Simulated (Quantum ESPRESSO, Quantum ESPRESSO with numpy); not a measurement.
# Carriers in BeS, part 2 of 2

Wanted: the gap, valleys, effective masses and constant-relaxation-time transport of BeS.

Quantum ESPRESSO 7.5; DFT PBEsol, scalar-relativistic, plane waves, PseudoDojo norm-conserving pseudopotentials.

So far, gap on the ground-state mesh (eV): step 2 (a first look on a coarse mesh) 2.93; step 3 (ground state) 2.93.

The database entry behind the starting cell differs from later determinations by our own check (0.1 to 0.3 % short, probably kX units), so it need not match the best structure at ambient conditions.

## 6. Boltzmann transport at constant relaxation time (continued)

Rigid bands, constant relaxation time; rows that the mesh does not resolve are left out; x, y and z agree. Transport, by row, the first 40 of 48 rows:

```
T (K)  doping (cm^-3, + holes)  mu - E_VBM (eV)  S x (uV/K)  sigma/tau x (1/(Ω m s))  kappa_e/tau x (W/(m K s))  S² sigma/tau x (W/(m K² s))  R_H, B along z (cm³/C)  Lorenz number (1e-8 V²/K²)  conductivity mass (m_e)  minority/majority carriers  mean S with tau ~ 1/DOS (uV/K)
  300                 -1.00e21            3.332       -26.5                  6.57e19                    4.74e14                      4.62e10                -0.00563                         2.4                    0.429                    8.20e-58                           -12.9
  300                 -3.00e20            3.117       -56.1                  2.14e19                    1.49e14                      6.74e10                 -0.0192                        2.32                    0.395                    1.10e-53                           -34.5
  300                 -1.00e20            3.016      -104.8                  7.50e18                    4.82e13                      8.23e10                 -0.0579                        2.14                    0.376                    1.70e-51                             -71
  300                 -3.00e19            2.955      -184.7                  2.31e18                    1.35e13                      7.88e10                  -0.193                        1.95                    0.366                    5.90e-50                          -142.5
  300                 -1.00e19            2.917      -271.8                  7.77e17                    4.35e12                      5.74e10                  -0.578                        1.87                    0.363                    7.60e-49                          -226.3
  300                 -3.00e18            2.883        -373                  2.34e17                    1.29e12                      3.25e10                   -1.93                        1.83                    0.362                    9.70e-48                            -326
  300                 -1.00e18            2.853      -466.9                  7.79e16                    4.26e11                      1.70e10                   -5.78                        1.82                    0.362                    9.00e-47                          -419.5
  300                 -1.00e17            2.793      -664.9                  7.79e15                    4.25e10                       3.45e9                   -57.7                        1.82                    0.362                    9.20e-45                          -617.4
  300                  1.00e17            0.172       798.6                  4.60e15                    2.34e10                       2.93e9                    52.5                         1.7                    0.613                    9.20e-45                           752.6
  300                  1.00e18           0.1124       600.2                  4.60e16                    2.34e11                      1.66e10                    5.24                         1.7                    0.613                    9.20e-47                           554.4
  300                  3.00e18           0.0838       505.6                  1.38e17                    7.02e11                      3.53e10                    1.75                         1.7                    0.613                    1.00e-47                           460.3
  300                  1.00e19            0.052       402.3                  4.60e17                    2.35e12                      7.44e10                   0.522                         1.7                    0.613                    8.80e-49                           358.2
  300                  3.00e19           0.0216       308.8                  1.38e18                    7.11e12                      1.31e11                   0.173                        1.72                    0.614                    9.10e-50                           267.8
  300                  1.00e20          -0.0163       208.8                  4.57e18                    2.45e13                      1.99e11                  0.0508                        1.79                    0.617                    6.30e-51                           174.7
  300                  3.00e20          -0.0639       125.7                  1.34e19                    7.96e13                      2.11e11                  0.0163                        1.99                    0.633                    3.30e-52                            96.6
  300                  1.00e21          -0.1574        62.9                  4.15e19                    2.82e14                      1.64e11                 0.00475                        2.26                    0.679                    2.70e-54                            40.7
  600                 -1.00e21            3.326       -52.6                  6.51e19                    9.05e14                      1.80e11                -0.00562                        2.32                    0.433                    2.70e-29                           -27.7
  600                 -3.00e20            3.105      -105.4                  2.11e19                    2.71e14                      2.34e11                 -0.0192                        2.14                      0.4                    6.60e-27                           -70.2
  600                 -1.00e20            2.992        -176                  7.30e18                    8.69e13                      2.26e11                 -0.0578                        1.98                    0.386                    1.80e-25                          -131.8
  600                 -3.00e19            2.908      -269.6                  2.23e18                    2.53e13                      1.62e11                  -0.193                         1.9                     0.38                    3.00e-24                            -221
  600                 -1.00e19            2.844      -361.1                  7.46e17                    8.35e12                      9.73e10                  -0.579                        1.87                    0.378                    3.00e-23                          -311.1
  600                 -3.00e18             2.78      -463.8                  2.24e17                    2.49e12                      4.82e10                   -1.93                        1.85                    0.377                    3.50e-22                          -413.2
  600                 -1.00e18            2.722      -558.1                  7.48e16                    8.30e11                      2.33e10                   -5.79                        1.85                    0.377                    3.20e-21                          -507.4
  600                 -1.00e17            2.603      -756.4                  7.48e15                    8.30e10                       4.28e9                   -57.9                        1.85                    0.377                    3.20e-19                          -705.7
  600                  1.00e17           0.4015       881.2                  4.36e15                    4.53e10                       3.38e9                    49.6                        1.73                    0.647                    3.20e-19                           839.7
  600                  1.00e18           0.2824       682.8                  4.36e16                    4.53e11                      2.03e10                    4.96                        1.73                    0.647                    3.20e-21                           641.3
  600                  3.00e18           0.2254       588.2                  1.31e17                    1.36e12                      4.52e10                    1.65                        1.73                    0.647                    3.60e-22                           546.7
  600                  1.00e19           0.1627       484.6                  4.35e17                    4.54e12                      1.02e11                   0.495                        1.74                    0.648                    3.20e-23                           443.3
  600                  3.00e19           0.1044       390.5                  1.30e18                    1.37e13                      1.99e11                   0.165                        1.75                    0.649                    3.40e-24                           349.5
  600                  1.00e20           0.0371       288.6                  4.32e18                    4.61e13                      3.60e11                  0.0492                        1.78                    0.652                    2.80e-25                           248.7
  600                  3.00e20           -0.034       199.6                  1.28e19                    1.42e14                      5.08e11                  0.0162                        1.86                    0.663                    2.40e-26                           161.6
  600                  1.00e21          -0.1443       114.9                  4.06e19                    4.98e14                      5.36e11                 0.00479                        2.05                    0.694                    8.40e-28                            82.2
  900                 -1.00e21            3.315       -77.6                  6.43e19                    1.28e15                      3.87e11                -0.00559                        2.22                    0.438                    1.20e-19                           -43.4
  900                 -3.00e20            3.083      -144.7                  2.07e19                    3.78e14                      4.34e11                 -0.0191                        2.03                    0.408                    8.00e-18                          -101.9
  900                 -1.00e20            2.952      -224.7                  7.10e18                    1.23e14                      3.59e11                 -0.0576                        1.92                    0.397                    1.30e-16                            -176
  900                 -3.00e19            2.841      -322.6                  2.16e18                    3.63e13                      2.24e11                  -0.192                        1.87                    0.392                    1.80e-15                          -271.2
  900                 -1.00e19            2.751      -415.5                  7.22e17                    1.21e13                      1.25e11                  -0.577                        1.86                    0.391                    1.80e-14                          -363.3
  900                 -3.00e18            2.655      -518.6                  2.17e17                    3.61e12                      5.83e10                   -1.92                        1.85                     0.39                    2.00e-13                          -466.1
  900                 -1.00e18             2.57      -613.1                  7.23e16                    1.20e12                      2.72e10                   -5.77                        1.85                     0.39                    1.80e-12                          -560.6
  900                 -1.00e17            2.391      -811.4                  7.23e15                    1.20e11                       4.76e9                   -57.7                        1.85                     0.39                    1.80e-10                          -758.9
```

Mean of the diagonal. The Seebeck coefficient by p-type doping:

```
p-type doping (cm^-3)  300 K (μV/K)  600 K (μV/K)  900 K (μV/K)
               1.0e17           799           881           932
               1.0e18           600           683           734
               3.0e18           506           588           639
               1.0e19           402           485           536
               3.0e19           309           390           441
               1.0e20           209           289           339
               3.0e20           126           200           247
               1.0e21          62.9           115           155
```

Density of states against energy, zero at the valence-band maximum; read off at these points:

```
energy (eV)  density of states (states/eV/cell)
      -1.40                                1.41
      -1.34                                1.48
      -1.20                                1.37
      -1.00                                1.11
      -0.80                                0.85
      -0.60                               0.578
      -0.40                               0.452
      -0.20                               0.321
       0.00                               0.013
       0.20                                   0
       0.40                                   0
       0.60                                   0
       0.80                                   0
       1.00                                   0
       1.20                                   0
       1.40                                   0
       1.60                                   0
       1.80                                   0
       2.00                                   0
       2.20                                   0
       2.40                                   0
       2.60                                   0
       2.80                                   0
       3.00                               0.032
       3.20                               0.083
       3.40                               0.123
       3.60                               0.194
       3.80                               0.214
       4.00                               0.306
       4.20                               0.339
       4.40                               0.447
```

Settings: bands on 24×24×24 points, 2526 star functions (5 a point), sums on 120×120×120; no shift of the gap.

The thermal density-of-states mass of electrons, 0.85 mₑ, agrees with 0.83 mₑ from the curvature and the valley count.

## 7. Results

```json
{
  "gap": "2.930 eV, indirect",
  "valence-band maximum": "Γ",
  "conduction-band minimum": "X",
  "electron masses (mₑ)": "0.281, 0.281, 0.799",
  "electron valleys": "3",
  "hole masses along [100], from the top branch down (mₑ)": "0.553, 0.553, 0.331",
  "hole masses along [111], from the top branch down (mₑ)": "1.32, 1.32, 0.195",
  "Seebeck coefficient at 300 K, n-type 1e19 cm⁻³ (x, y, z)": "-272, -272, -272 µV/K",
  "Seebeck coefficient at 300 K, p-type 1e19 cm⁻³ (x, y, z)": "402, 402, 402 µV/K"
}
```

What this shows: BeS has an indirect gap of 2.93 eV at this level, from Γ to X, with conductivity masses of 0.36 mₑ (from the curvature) for electrons and 0.61 mₑ (thermal average) for holes. The conduction valley is anisotropic: its heaviest mass is 2.8 times its lightest. The valence top is 3-fold degenerate, so holes have several branches whose masses depend on direction. At 1e20 cm⁻³ and 300 K the power factor over τ is larger for holes, by a factor of 2.4; equal relaxation times are assumed, which favours heavy bands. Between 1e17 and 1e18 cm⁻³ the Seebeck coefficient of holes falls by 198 µV/K, the (k/e) ln 10 = 198 µV/K a decade of a non-degenerate gas. Semilocal functionals usually give gaps that are too small, and light masses that are too light along with them. Without spin–orbit coupling the valence top is threefold; the coupling would split off one band and change the heavy-hole masses.

Wall times in the study that this comes from, which may hold more runs than are used here (Quantum ESPRESSO's pw.x, PBEsol, BeS, 2 atoms, cutoff 88 Ry), all on 4 MPI ranks of Intel Xeon Platinum 8488C (Sapphire Rapids), shared host:

| run | k-mesh | dense mesh | wall time |
| --- | --- | --- | --- |
| SCF | 6×6×6 | – | 2.7 s |
| SCF | 8×8×8 | – | 3.9 s |
| states at fixed density | 24×24×24 | 24×24×24 | 32 s |
| bands at fixed density | – | – | 9.9 s |

Each time is that of one step. Some steps read the files of earlier runs, which need not all be listed here.

[Launcher and loader lines and one remark on files are left out of these logs.]

[Logs are printed without paths, hosts, clocks, repeated set-up lines and the standing remarks that a program may print on its own settings, such as how far it seeks lower states.]

[Hosts, paths, dates, database ids (printed as entryN), source tags and the programs' standing remarks are cut or masked in the printed files.]
